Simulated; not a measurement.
## Magnetocrystalline anisotropy of EuAl4Si2Rh

Wanted: the anisotropy energy of EuAl4Si2Rh on more than one mesh.

Method: LDA with U = 6 eV on Eu f; plane-wave spin-polarised DFT, collinear, default PAW files, self-consistent single point.

**1. Set-up**

It takes space group P4/mmm (No. 123, tetragonal). Conventional cell: a = 4.176 Å, b = 4.176 Å, c = 8.289 Å, α = 90.00°, β = 90.00°, γ = 90.00°. Nearest to Eu lie 8 Si at 3.18 Å and 8 Al at 3.45 Å. Nearest to Al lie 2 Rh at 2.51 Å and 2 Si at 2.61 Å and 5 Al at 2.79 to 2.95 Å and 2 Eu at 3.45 Å. Al has 2 Rh at 2.51 Å and 2 Si at 2.61 Å and 5 Al at 2.79 to 2.95 Å and 2 Eu at 3.45 Å nearest. Nearest to Si lie 1 Si at 2.36 Å and 4 Al at 2.61 Å and 4 Eu at 3.18 Å. Nearest to Rh lie 8 Al at 2.51 Å. Farther neighbours are not listed.

**2. The magnetic state**

The anisotropy is taken about the antiferromagnetic state from the start «antiferro q=(0,1/2,0) +−», the lowest with moments of 3 typed orders that finished; other orders were not tried. Wavevectors q are in fractions of the reciprocal vectors of the smallest cell of the crystal, not of the conventional one.

input.yaml

```yaml
crystal:
  lattice:
    - [4.176, 0.0, 0.0]
    - [0.0, 8.352, 0.0]
    - [0.0, 0.0, 8.289]
  atoms:
    - { symbol: Eu, position: [0.0, 0.0, 0.5], spin: 7.0 }
    - { symbol: Eu, position: [0.0, 0.5, 0.5], spin: -7.0 }
    - { symbol: Al, position: [0.0, 0.25, 0.168] }
    - { symbol: Al, position: [0.0, 0.75, 0.168] }
    - { symbol: Al, position: [0.5, 0.0, 0.168] }
    - { symbol: Al, position: [0.5, 0.5, 0.168] }
    - { symbol: Al, position: [0.0, 0.25, 0.832] }
    - { symbol: Al, position: [0.0, 0.75, 0.832] }
    - { symbol: Al, position: [0.5, 0.0, 0.832] }
    - { symbol: Al, position: [0.5, 0.5, 0.832] }
    - { symbol: Si, position: [0.5, 0.25, 0.3574] }
    - { symbol: Si, position: [0.5, 0.75, 0.3574] }
    - { symbol: Si, position: [0.5, 0.25, 0.6426] }
    - { symbol: Si, position: [0.5, 0.75, 0.6426] }
    - { symbol: Rh, position: [0.0, 0.0, 0.0] }
    - { symbol: Rh, position: [0.0, 0.5, 0.0] }
magnetization:
  spin_polarized: true
kpoints:
  mp_grid: { grid: [8, 4, 4] }
hamiltonian:
  xc: lda
  hubbard:
    sites: [{ species: Eu, l: f, u_eff: 6.0 }]
    projectors: ortho-atomic
scf:
  occupations: { method: fermi_dirac, width: 0.05 }
  lower_state_search: "off"
checkpoint:
  write: ground.run
  compress: false
  write_wavefunctions: false
  write_every: 100000
```

Command:

```bash
dft run input.yaml --threads 8 --pin off --max-ram 15360MiB --backend cpu --events-out ev --progress --plain --runs-dir out
```

Numbers of over 12 decimals in the logs are rounded to 6 here.

Log:

```text
Engine: dft, x86_64-unknown-linux-gnu
Pseudopotentials: kind: paw
Pseudopotential: Eu, paw, valence charge 17, recommended cutoff 420 eV (normal), Eu.paw
Pseudopotential: Al, paw, valence charge 3, recommended cutoff 420 eV (normal), Al.paw
Pseudopotential: Si, paw, valence charge 4, recommended cutoff 420 eV (normal), Si.paw
Pseudopotential: Rh, paw, valence charge 17, recommended cutoff 420 eV (normal), Rh.paw
Functional definition: SPW92
  exchange = slater_x
  correlation = pw_c
Crystal: 16 atoms, lattice volume = 289.103 Å³
Basis set: ecut = 420 eV, 5621 PW (Γ)
Bands: 77, of which v1, the nominal top of the filled ones, is band 54 counted from 1 (53 counted from 0)
Symmetry: 8 space group operations
Space group: Pmmm (ITA 47), of the structure as read, at distance tolerance 6.6e-5 Å
Magnetic group: BNS 47.254 (UNI 352), of the structure as read, at distance tolerance 6.6e-5 Å
k-points: 45 of 128
Non-local potential: Eu, projectors of the file, l = 0: 3, l = 1: 2, l = 2: 2, l = 3: 3
Non-local potential: Al, projectors of the file, l = 0: 2, l = 1: 2, l = 2: 1
Non-local potential: Si, projectors of the file, l = 0: 2, l = 1: 2, l = 2: 2
Non-local potential: Rh, projectors of the file, l = 0: 3, l = 1: 2, l = 2: 2, l = 3: 1
PAW form: soft (Blöchl's): semilocal exchange-correlation on the pseudo side does not see the compensation charge
PAW frozen core: Eu, regenerated for the run's functional, and the local potential with it (the file was generated under x = pbe(κ = 0.804, μ = 0.219515), c = pbe(β = 0.066725))
PAW frozen core: Al, regenerated for the run's functional, and the local potential with it (the file was generated under x = pbe(κ = 0.804, μ = 0.219515), c = pbe(β = 0.066725))
PAW frozen core: Si, regenerated for the run's functional, and the local potential with it (the file was generated under x = pbe(κ = 0.804, μ = 0.219515), c = pbe(β = 0.066725))
PAW frozen core: Rh, regenerated for the run's functional, and the local potential with it (the file was generated under x = pbe(κ = 0.804, μ = 0.219515), c = pbe(β = 0.066725))
PAW one-centre angular grid: Eu, 590 points (default); XC on 64 Gauss nodes
PAW one-centre angular grid: Al, 110 points (default); XC on 64 Gauss nodes
PAW one-centre angular grid: Si, 110 points (default); XC on 64 Gauss nodes
PAW one-centre angular grid: Rh, 590 points (default); XC on 64 Gauss nodes
Initial density: superposition of atomic densities (chi_scale 0.1, normalization cell, long waves kept (reshape's long-wave potential 0.42 eV rms))
Starting moments: Σ|m| = 14 μB on 2 of 16 sites
Starting magnetic order: antiferromagnet; a translation exchanges its spin sublattices: spin-degenerate at every k-point
Initial wavefunctions: pseudopotential atomic-orbital guess
Functional: x = slater, c = lda
SCF iter   1: F=—  HF=-36244.714570 eV  |F-HF|=—  |Δ(HF+E_count)|=         —  Δρ=1.65e-1 (↑1.65e-1 ↓1.65e-1)  dr2=1.47e2  dr2_m=6.02e1  M=0.000 μB ∫|m|=15.495 μB  β_m=1.00  ethr=3.10e-3  ⟨swp⟩=6.7  Hψ=15279  notcnv=0  defer=33
preconditioner: auto → Kerker (q_TF=auto, 2.315 Å⁻¹)  [metal: Δε(μ)=0.005 eV  Ē_g=6.388 eV  σ=0.050 eV  W_gap=0.02  n_scr=70 (ndim 8)  ℏωp=19.0 eV  f_vac=0.000  D(μ)=8.83/eV (n_scr^D=70)]
spin=Collinear: Kerker preconditioning applied to the charge; magnetization (m = ρ↑ − ρ↓) channel mixes plain (no charge-response kernel on spin).
SCF iter   2: F=—  HF=-36220.474775 eV  |F-HF|=—  |Δ(HF+E_count)|=    2.42e1  Δρ=2.97e-2 (↑2.97e-2 ↓2.97e-2)  dr2=1.33e1  dr2_m=1.37e0  M=0.000 μB ∫|m|=14.724 μB  β_m=1.00  ethr=3.10e-3  ⟨swp⟩=4.1  Hψ=10121  notcnv=0  defer=440
SCF iter   3: F=—  HF=-36226.700976 eV  |F-HF|=—  |Δ(HF+E_count)|=    6.23e0  Δρ=1.48e-2 (↑1.48e-2 ↓1.48e-2)  dr2=7.93e0  dr2_m=8.73e-2  M=0.000 μB ∫|m|=14.526 μB  β_m=1.00  ethr=3.10e-3  ⟨swp⟩=2.9  Hψ=6706  notcnv=0  defer=517
[...]
SCF iter   7: F=—  HF=-36234.797779 eV  |F-HF|=—  |Δ(HF+E_count)|=   5.29e-1  Δρ=1.48e-3 (↑1.48e-3 ↓1.48e-3)  dr2=1.46e-2  dr2_m=1.23e-3  M=0.000 μB ∫|m|=14.300 μB  β_m=1.00  ethr=5.25e-5  ⟨swp⟩=2.0  Hψ=5830  notcnv=0  defer=562
SCF iter   8: F=—  HF=-36235.012245 eV  |F-HF|=—  |Δ(HF+E_count)|=   2.14e-1  Δρ=5.57e-4 (↑5.57e-4 ↓5.57e-4)  dr2=2.85e-3  dr2_m=3.63e-4  M=0.000 μB ∫|m|=14.287 μB  β_m=1.00  ethr=1.35e-5  ⟨swp⟩=2.0  Hψ=5424  notcnv=0  defer=562
SCF iter   9: F=—  HF=-36235.109668 eV  |F-HF|=—  |Δ(HF+E_count)|=   9.74e-2  Δρ=7.35e-4 (↑7.35e-4 ↓7.35e-4)  dr2=2.35e-3  dr2_m=7.67e-4  M=0.000 μB ∫|m|=14.284 μB  β_m=0.30  ethr=2.64e-6  ⟨swp⟩=2.0  Hψ=5755  notcnv=0  defer=563
Mixer restart at iter 9: flushing history
spin-set hold released at iteration 9 (site moments contracting): the magnetisation degrees of freedom join the quasi-Newton model from the next iteration; the mixer history was flushed
SCF iter  10: F=—  HF=-36235.151148 eV  |F-HF|=—  |Δ(HF+E_count)|=   4.15e-2  Δρ=2.80e-4 (↑2.80e-4 ↓2.80e-4)  dr2=6.83e-4  dr2_m=6.05e-5  M=0.000 μB ∫|m|=14.293 μB  β_m=0.65  ethr=2.18e-6  ⟨swp⟩=2.0  Hψ=5319  notcnv=0  defer=563
SCF iter  11: F=—  HF=-36235.205823 eV  |F-HF|=—  |Δ(HF+E_count)|=   5.47e-2  Δρ=2.22e-3 (↑2.22e-3 ↓2.22e-3)  dr2=2.23e-2  dr2_m=7.01e-3  M=0.000 μB ∫|m|=14.267 μB  β_m=0.50  ethr=6.33e-7  ⟨swp⟩=3.2  Hψ=8220  notcnv=0  defer=561
SCF iter  12: F=—  HF=-36235.196493 eV  |F-HF|=—  |Δ(HF+E_count)|=   9.33e-3  Δρ=1.90e-4 (↑1.90e-4 ↓1.90e-4)  dr2=3.07e-5  dr2_m=9.12e-5  M=0.000 μB ∫|m|=14.288 μB  β_m=0.75  ethr=6.33e-7  ⟨swp⟩=3.0  Hψ=6015  notcnv=0  defer=562
SCF iter  13: F=—  HF=-36235.196592 eV  |F-HF|=—  |Δ(HF+E_count)|=   9.85e-5  Δρ=8.25e-5 (↑8.25e-5 ↓8.25e-5)  dr2=3.76e-5  dr2_m=1.08e-5  M=0.000 μB ∫|m|=14.287 μB  β_m=0.87  ethr=2.85e-8  ⟨swp⟩=2.0  Hψ=5746  notcnv=0  defer=562
SCF iter  14: F=—  HF=-36235.196595 eV  |F-HF|=—  |Δ(HF+E_count)|=   3.21e-6  Δρ=5.07e-5 (↑5.07e-5 ↓5.07e-5)  dr2=4.50e-5  dr2_m=1.81e-7  M=0.000 μB ∫|m|=14.288 μB  β_m=0.67  ethr=2.85e-8  ⟨swp⟩=2.0  Hψ=5241  notcnv=0  defer=562
SCF iter  15: F=—  HF=-36235.196589 eV  |F-HF|=—  |Δ(HF+E_count)|=   5.88e-6  Δρ=6.18e-6 (↑6.18e-6 ↓6.18e-6)  dr2=5.56e-7  dr2_m=5.51e-8  M=0.000 μB ∫|m|=14.288 μB  β_m=0.84  ethr=2.85e-8  ⟨swp⟩=2.0  Hψ=4160  notcnv=0  defer=562
SCF iter  16: F=—  HF=-36235.196589 eV  |F-HF|=—  |Δ(HF+E_count)|=   4.17e-8  Δρ=2.49e-6 (↑2.49e-6 ↓2.49e-6)  dr2=1.92e-7  dr2_m=1.46e-9  M=0.000 μB ∫|m|=14.288 μB  β_m=0.92  ethr=5.15e-10  ⟨swp⟩=2.0  Hψ=4915  notcnv=0  defer=562
SCF iter  17: F=-36235.196589 eV  HF=-36235.196589 eV  |F-HF|=2.43e-9  |Δ(HF+E_count)|=   2.96e-8  Δρ=6.85e-7 (↑6.85e-7 ↓6.85e-7)  dr2=5.52e-9  dr2_m=3.23e-10  M=0.000 μB ∫|m|=14.288 μB  ethr=9.26e-11  ⟨swp⟩=2.1  Hψ=6080  notcnv=0
SCF 1 converged in 17 iterations: F = -36235.196589 eV  dr2 = 5.52e-9
[...]
SCF converged after 17 iterations
Magnetization: 0.0000 μB (54.0000 up, 54.0000 down)
Absolute magnetization: 14.2903 μB (∫|ρ↑−ρ↓|, with the PAW one-centre terms)
Spin contamination: 7.0357 ħ² per cell (⟨S²⟩ above its minimum at these occupations)
Per-site moments (μB) at R_I (Å): [(6.884378, 1.312025), (-6.884378, 1.312025), (4.2208295871715144e-16, 1.035280), (-2.0511747002106903e-16, 1.035280), (-0.00185874, 1.035280), (0.00185874, 1.035280), (1.763861427456931e-16, 1.035280), (1.2021804063944016e-16, 1.035280), (-0.00185874, 1.035280), (0.00185874, 1.035280), (-1.4339690280191136e-16, 0.975159), (3.285449552037954e-16, 0.975159), (-3.7952049170912416e-16, 0.975159), (1.1190476479617652e-16, 0.975159), (0.0080477, 1.035280), (-0.0080477, 1.035280)]
Free energy (F): -36235.196589 eV
Harris-Foulkes:  -36235.196589 eV  (|F-HF|=2.43e-9)
Internal energy: -36235.165528 eV  (E = F + TS)
E sigma→0 (E₀):  -36235.181058 eV
Entropy (-TS):   -0.031061 eV (-1.941 meV/atom)
Fermi energy:    10.157424 eV
--- Per-component energies (eV) ---
  E_band       = -442.264644
  E_kinetic    = 2209.047251
  E_local      = -10530.291431  (includes V_loc(G=0)·N_el)
  E_nonlocal   = 1881.455644
  E_hartree    = 4241.711386
  E_xc         = -1332.954707
  E_vxc        = -1392.796335  (∫ρ·V_xc dr)
  E_hubbard    = 0.571483  (on-site DFT+U / exact-exchange correction)
  E_vhub       = -40.434467  (the Hubbard potential's part of the band-sum identity)
  E_paw        = -24801.226652  (= ΣΔE_a)
  E_vpaw       = -1052.672511  (= ΣTr[D̂ρ^β])
  E_aug_tail   = 0.001541  (compensation charges beyond the density's cutoff)
  E_ewald      = -7907.777839
  E_core_change = 4.297796  (= ΣΔE_core)
  E_smearing   = -0.031061  (= −TS)
  E_closure    = 0.000000  (closes the sum)
  Σ components = -36235.196589   (vs F -36235.196589, Δ=0.00e0)
Occupation matrices written to <dir>
```

Run time: 11 s. Hardware: 8 threads of AMD EPYC 7B13 (Zen 3), shared host; peak memory 2.6 GiB.

Site moment by atom:

```tsv
atom	site moment (μB)
Eu1	6.88
Eu2	-6.88
Al3	0.00
Al4	0.00
Al5	0.00
Al6	0.00
Al7	0.00
Al8	0.00
Al9	0.00
Al10	0.00
Si11	0.00
Si12	0.00
Si13	0.00
Si14	0.00
Rh15	0.01
Rh16	-0.01
```

**3. Anisotropy on a 10×5×6 mesh**

Without spin–orbit coupling the computed energy does not depend on the moments' direction. This run adds it in second variation and turns the moments along several directions.

Edit input.yaml of step 2 so:

```diff
@@ -6,4 +6,4 @@
   atoms:
-    - { symbol: Eu, position: [0.0, 0.0, 0.5], spin: 7.0 }
-    - { symbol: Eu, position: [0.0, 0.5, 0.5], spin: -7.0 }
+    - { symbol: Eu, position: [0.0, 0.0, 0.5], spin: 6.9 }
+    - { symbol: Eu, position: [0.0, 0.5, 0.5], spin: -6.9 }
     - { symbol: Al, position: [0.0, 0.25, 0.168] }
@@ -34,6 +34,8 @@
   lower_state_search: "off"
+output:
+  eigenstates:
+    nscf_kmesh: { grid: [10, 5, 6] }
+    top_band: c162
+    magnetocrystalline_anisotropy: {}
 checkpoint:
-  write: ground.run
-  compress: false
-  write_wavefunctions: false
-  write_every: 100000
+  read: ground.run
```

Log:

```text
Warning: checkpoint.read: spin seed differs: saved …, current …; the loaded state replaces the seed-built initial guess (but the starting_ns of a DFT+U solve that opens without the state's occupation matrices), so the run may converge into the producing seed's basin, or, where the symmetry group that follows from this deck's starting moments and starting_ns does not hold the saved magnetisation, lose that magnetisation at its first build. Where atoms have moved since the state was saved, this difference can also decide whether moments are moved with them. A self-consistent run of this deck without the state starts from its starting moments and, under a DFT+U term, its starting_ns
[...]
Crystal: 16 atoms, lattice volume = 289.103 Å³
Basis set: ecut = 420 eV, 5621 PW (Γ)
Bands: 77, of which v1, the nominal top of the filled ones, is band 54 counted from 1 (53 counted from 0)
Symmetry: 8 space group operations
[...]
k-points: 45 of 128
[...]
Stability of the state it starts from, as read at its close in the collinear treatment: not read negative (Ritz values of 1 − χ₀K, real part plus size of imaginary part, from 0.86 to 0.95, by its mixing steps under the symmetry group of the SCF that read it); its run was given moments
Starting moments: Σ|m| = 13.8 μB on 2 of 16 sites; this step starts from the density that it was given
[...]
the translation (0, 0.5, 0) carries every atom to within crystal.symmetry.tolerance of an atom of its element with the starting moment reversed, but both spin channels are solved: the run starts from a saved state that isn't shown to keep it, or this solve from the single point that its walk made first
iter 1 solved again at ethr=6.17e-7 eV; its pass at ethr=3.10e-3 eV (dr2=6.66e-4 eV) is discarded
SCF iter   1: F=—  HF=-36235.196558 eV  |F-HF|=—  |Δ(HF+E_count)|=         —  Δρ=7.91e-7 (↑7.73e-7 ↓7.91e-7)  dr2=4.59e-9  dr2_m=3.29e-10  M=0.000 μB ∫|m|=14.288 μB  β_m=0.30  ethr=6.17e-7  ⟨swp⟩=5.6  Hψ=57669  notcnv=0  defer=5
eigensolver tolerance schedule: the retry pair's looser diagonalisation over-reported the residual by 145107.61 of it (diagonalisation noise at an unbounded share of the residual, at the tolerance the schedule requests for it); recorded, not acted on — ethr = c·dr2/N_el stays at c = 1.0e-1
[...]
SCF iter   2: F=—  HF=-36235.196589 eV  |F-HF|=—  |Δ(HF+E_count)|=   3.05e-5  Δρ=6.48e-7 (↑6.48e-7 ↓6.48e-7)  dr2=3.76e-9  dr2_m=3.35e-10  M=-0.000 μB ∫|m|=14.288 μB  β_m=0.57  ethr=4.25e-12  ⟨swp⟩=14.0  Hψ=43152  notcnv=0
SCF iter   3: F=-36235.196589 eV  HF=-36235.196589 eV  |F-HF|=1.20e-9  |Δ(HF+E_count)|=  4.80e-10  Δρ=2.08e-7 (↑2.08e-7 ↓2.07e-7)  dr2=1.30e-9  dr2_m=8.84e-12  M=-0.000 μB ∫|m|=14.288 μB  ethr=3.48e-12  ⟨swp⟩=1.5  Hψ=19499  notcnv=0
SCF 1 converged in 3 iterations: F = -36235.196589 eV  dr2 = 1.30e-9
[...]
NSCF: frozen V_eff on 72 k-points
Magnetocrystalline anisotropy: 0 of 72 k-points coupled
Magnetocrystalline anisotropy: 20 of 72 k-points coupled
[...]
Magnetocrystalline anisotropy: 72 of 72 k-points coupled
SCF converged after 3 iterations
Magnetization: -0.0000 μB (54.0000 up, 54.0000 down)
Absolute magnetization: 14.2903 μB (∫|ρ↑−ρ↓|, with the PAW one-centre terms)
[...]
Per-site moments (μB) at R_I (Å): [(6.884376, 1.312025), (-6.884376, 1.312025), (1.3934031036481125e-9, 1.035280), (1.3934033466155525e-9, 1.035280), (-0.00185875, 1.035280), (0.00185875, 1.035280), (1.3934033711325466e-9, 1.035280), (1.3934029486683648e-9, 1.035280), (-0.00185875, 1.035280), (0.00185875, 1.035280), (1.4722862891561483e-9, 0.975159), (1.472286674205708e-9, 0.975159), (1.472286711250921e-9, 0.975159), (1.4722862857373672e-9, 0.975159), (0.00804773, 1.035280), (-0.00804774, 1.035280)]
Free energy (F): -36235.196589 eV
[...]
Internal energy: -36235.165528 eV  (E = F + TS)
E sigma→0 (E₀):  -36235.181058 eV
Entropy (-TS):   -0.031061 eV (-1.941 meV/atom)
Fermi energy:    10.157425 eV
[...]
--- Band table (eV; the first three rows and the last of 90) ---
  k-point 0 ↑: bands = [... 50 lower, 8.9604, 9.4568, 10.2890, 10.3611, 10.7009, 10.7304, 10.7452, 10.7600, ... 19 higher]
  k-point 1 ↑: bands = [... 50 lower, 9.2500, 9.5207, 9.6344, 10.4463, 10.4711, 10.5249, 10.7141, 11.1271, ... 19 higher]
  k-point 2 ↑: bands = [... 50 lower, 8.8386, 9.8035, 9.9874, 10.2691, 10.4684, 10.7405, 10.9903, 11.5449, ... 19 higher]
  k-point 44 ↓: bands = [... 50 lower, 8.2057, 8.2231, 8.4453, 9.5127, 9.5189, 11.1241, 11.3413, 11.5153, ... 19 higher]
Occupation matrices written to <dir>
```

It took 97 s on 8 threads; peak memory 6 GiB; 12 min of CPU time.

Read from the output:

* free energy: -36235.1966 eV
* symmetry operations: 8
* final state: antiferromagnetic
* electrons in the Hubbard shells: 6.930, 6.930 electrons
* kernel scale: 1.014
* Goldstone residual: 0.01552

(Part 1 of 2 ends here.)

[Logs and program files are shortened in this print: banners, set-up blocks, solver, clock and traceback lines can be left out without a mark of their own.]

[Logs are printed without paths, hosts, clocks, repeated set-up lines and the standing remarks that a program may print on its own settings, such as how far it seeks lower states.]

[Hosts, paths, dates, database ids (printed as entryN), source tags and the programs' standing remarks are cut or masked in the printed files.]

[Where a cell is said to come from a database of computed structures, the database is the Materials Project.]
